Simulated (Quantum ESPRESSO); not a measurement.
# Magnetic state of NiCl2 from several starts, part 3 of 3

A self-consistent run ends on one state, which hangs on the start. Several orders of NiCl2 are started in Quantum ESPRESSO and their energies compared.

Quantum ESPRESSO 7.5; PBE with U = 6 eV on Ni d (ortho-atomic projectors); plane waves with GBRV 1.5 PBE potentials, no spin-orbit coupling.

So far, absolute magnetization (μB): step 2 (start 1: ferro +) 2.05.

The database entry behind the starting cell differs from later determinations by our own check (an axis about 1.8 % long against later determinations), so it need not match the best structure at ambient conditions.

### Step 5. Run 4 (antiferro q=(0,1/2,1/2) +−)

This order needs a doubled cell of 6 atoms.

File pw.in:

```
&CONTROL
  calculation = 'scf'
  prefix = 'pwscf'
  outdir = './tmp'
  pseudo_dir = './pseudo'
  disk_io = 'nowf'
/
&SYSTEM
  ibrav = 0
  celldm(1) = 8
  nat = 6
  ntyp = 3
  ecutwfc = 40
  ecutrho = 280
  nbnd = 43
  occupations = 'smearing'
  smearing = 'fd'
  degauss = 0.00367493
  nspin = 2
  starting_magnetization(1) = 0.1111
  starting_magnetization(2) = -0.1111
  starting_magnetization(3) = 0
/
&ELECTRONS
  conv_thr = 1.2d-08
  electron_maxstep = 150
  mixing_beta = 0.3
/
ATOMIC_SPECIES
Ni1    58.6934 ni_pbe_v1.4.uspp.F.UPF
Ni2    58.6934 ni_pbe_v1.4.uspp.F.UPF
Cl     35.4500 cl_pbe_v1.4.uspp.F.UPF
CELL_PARAMETERS alat
   0.4184562287218    0.2415958163038    1.3649334320916
  -0.8369124574436    0.4831916326077    2.7298668641832
  -0.4184562287218   -0.2415958162802    2.7298668641832
ATOMIC_POSITIONS crystal
Ni1     0.0000000000    0.0000000000    0.0000000000
Ni2     0.0000000000    0.5000000000    0.0000000000
Cl      0.2500000000    0.0000000000    0.2500000000
Cl      0.2500000000    0.5000000000    0.2500000000
Cl      0.7500000000    0.0000000000    0.7500000000
Cl      0.7500000000    0.5000000000    0.7500000000
K_POINTS automatic
8 4 8 0 0 0
HUBBARD {ortho-atomic}
U Ni1-3d 6.0000
U Ni2-3d 6.0000
```

The run is started by

```
OMP_NUM_THREADS=1 mpirun -n 4 pw.x -nk 4 -in pw.in > pw.out
```

Log:

```text
     [... lines left out ...]
Program PWSCF v.7.5 starts
     [... lines left out ...]
     number of atoms/cell      =            6
     [... lines left out ...]
     number of electrons       =        64.00
     number of Kohn-Sham states=           43
     kinetic-energy cutoff     =      40.0000  Ry
     charge density cutoff     =     280.0000  Ry
     scf convergence threshold =      1.2E-08
     [... lines left out ...]
      4 Sym. Ops., with inversion, found
     [... lines left out ...]
     number of k points=    86  Fermi-Dirac smearing, width (Ry)=  0.0037
     [... lines left out ...]
     iteration # 18     ecut=    40.00 Ry     beta= 0.30
     [... lines left out ...]
     Magnetic moment per site  (integrated on atomic sphere of radius R)
     atom   1 (R=0.244)  charge= 16.2573  magn=  1.7291
     atom   2 (R=0.244)  charge= 16.2572  magn= -1.7291
     atom   3 (R=0.244)  charge=  5.4910  magn= -0.0391
     atom   4 (R=0.244)  charge=  5.4907  magn=  0.0391
     atom   5 (R=0.244)  charge=  5.4910  magn= -0.0391
     atom   6 (R=0.244)  charge=  5.4907  magn=  0.0391
     [... lines left out ...]
     Tr[ns(  1)] (up, down, total) =   4.98482  3.25943  8.24425
     [... lines left out ...]
     Tr[ns(  2)] (up, down, total) =   3.25943  4.98482  8.24425
     [... lines left out ...]
     the Fermi energy is     5.5491 ev
!    total energy              =    -819.78786671 Ry
     estimated scf accuracy    <          3.2E-09 Ry
     smearing contrib. (-TS)   =      -0.00000000 Ry
     [... lines left out ...]
     total magnetization       =    -0.00 Bohr mag/cell
     absolute magnetization    =     3.89 Bohr mag/cell
     convergence has been achieved in  18 iterations
```

Run time: 10 min. Hardware: 4 MPI ranks of Intel Xeon 6975P-C (Granite Rapids), shared host; peak memory 1.9 GiB; 42 min of CPU time.

Numbers from this step:

| Item | Value |
| --- | --- |
| smearing term TS | 1.47e-12 eV |
| magnetization | 0 μB |
| absolute magnetization | 3.893 μB |
| final state | antiferromagnetic |
| largest moment | 1.729 μB |

### Step 6. Run 5 (no spin polarisation)

File pw.in:

```
&CONTROL
  calculation = 'scf'
  prefix = 'pwscf'
  outdir = './tmp'
  pseudo_dir = './pseudo'
  disk_io = 'nowf'
/
&SYSTEM
  ibrav = 0
  celldm(1) = 8
  nat = 3
  ntyp = 2
  ecutwfc = 40
  ecutrho = 280
  nbnd = 24
  occupations = 'smearing'
  smearing = 'fd'
  degauss = 0.00367493
/
&ELECTRONS
  conv_thr = 6d-09
  electron_maxstep = 150
  mixing_beta = 0.3
/
ATOMIC_SPECIES
Ni     58.6934 ni_pbe_v1.4.uspp.F.UPF
Cl     35.4500 cl_pbe_v1.4.uspp.F.UPF
CELL_PARAMETERS alat
   0.4184562287218    0.2415958163038    1.3649334320916
  -0.4184562287218    0.2415958163038    1.3649334320916
   0.0000000000000   -0.4831916325841    1.3649334320916
ATOMIC_POSITIONS crystal
Ni      0.0000000000    0.0000000000    0.0000000000
Cl      0.2500000000    0.2500000000    0.2500000000
Cl      0.7500000000    0.7500000000    0.7500000000
K_POINTS automatic
8 8 8 0 0 0
HUBBARD {ortho-atomic}
U Ni-3d 6.0000
```

Log:

```text
     [... lines left out ...]
Program PWSCF v.7.5 starts
     [... lines left out ...]
     number of atoms/cell      =            3
     [... lines left out ...]
     number of electrons       =        32.00
     number of Kohn-Sham states=           24
     kinetic-energy cutoff     =      40.0000  Ry
     charge density cutoff     =     280.0000  Ry
     scf convergence threshold =      6.0E-09
     [... lines left out ...]
     12 Sym. Ops., with inversion, found
     [... lines left out ...]
     number of k points=    65  Fermi-Dirac smearing, width (Ry)=  0.0037
     [... lines left out ...]
     iteration # 16     ecut=    40.00 Ry     beta= 0.30
     [... lines left out ...]
     Tr[ns(  1)] =   8.64020
     [... lines left out ...]
     the Fermi energy is     5.0293 ev
!    total energy              =    -409.71342023 Ry
     estimated scf accuracy    <          1.4E-09 Ry
     smearing contrib. (-TS)   =      -0.00554006 Ry
     [... lines left out ...]
     convergence has been achieved in  16 iterations
```

The job ended after 25 s (4 MPI ranks; peak memory 0.51 GiB; 99 s of CPU time).

Numbers from this step:

| Property | Result |
| --- | --- |
| smearing term TS | 0.07538 eV |
| final state | non-magnetic (no spin polarisation) |

### Step 7. Energies of the orders

An order is kept where moments of 0.15 μB or more survive with the typed signs; meshes match where a doubled cell samples the same k points as the first cell.

Orders:

```tsv
start	final state	typed order kept	energy over the lowest (meV a seeded atom)	largest site moment (μB)	net moment (μB a cell of the first run)	mesh matched	CPU time (s)
ferro +	ferromagnetic	yes	1.437	1.723	2	yes	195.9
antiferro q=(0,0,1/2) +-	antiferromagnetic	yes	6.416	1.728	0	yes	1060
antiferro q=(1/2,1/2,1/2) +-	antiferromagnetic	yes	0	1.722	0	yes	2248
antiferro q=(0,1/2,1/2) +-	antiferromagnetic	yes	7.683	1.729	0	yes	2511
no spin polarisation	non-magnetic	-	2464	0	0	yes	98.62
```

### Step 8. Occupations of the corrected shells in the lowest state

Occupations of the Hubbard shells:

```tsv
block	type	shell	spin	electrons	occupation numbers
1	Ni1	3d	up	4.985	0.996 0.996 0.996 0.998 0.998
1	Ni1	3d	down	3.264	0.143 0.143 0.993 0.993 0.993
2	Ni2	3d	up	3.264	0.143 0.143 0.993 0.993 0.993
2	Ni2	3d	down	4.985	0.996 0.996 0.996 0.998 0.998
```

### Step 9. Outcome

```yaml
lowest_state_found: antiferromagnetic (from antiferro q=(1/2,1/2,1/2) +-)
largest_site_moment: 1.72 μB
next_state_with_moments: ferromagnetic, 1.44 meV a seeded atom higher
state_without_moments_under_the_same_u: 2464 meV a seeded atom higher
```

**Reading.** The two lowest states lie so close that the mesh, the smearing, the functional or spin–orbit coupling could swap them. Under a U the spinless run pays the Hubbard penalty of a partly filled shell, so its energy overstates what forming the moments gains. Only these 5 starts were compared; other wavevectors, canted and longer-period orders were not. In another run degenerate orbitals of a corrected shell are partly filled, so under the U its energy may be too high.

[Logs and program files are shortened in this print: banners, set-up blocks, solver, clock and traceback lines can be left out without a mark of their own.]

[Logs are printed without paths, hosts, clocks, repeated set-up lines and the standing remarks that a program may print on its own settings, such as how far it seeks lower states.]

[Hosts, paths, dates, database ids (printed as entryN), source tags and the programs' standing remarks are cut or masked in the printed files.]

[Where a cell is said to come from a database of computed structures, the database is the Materials Project.]
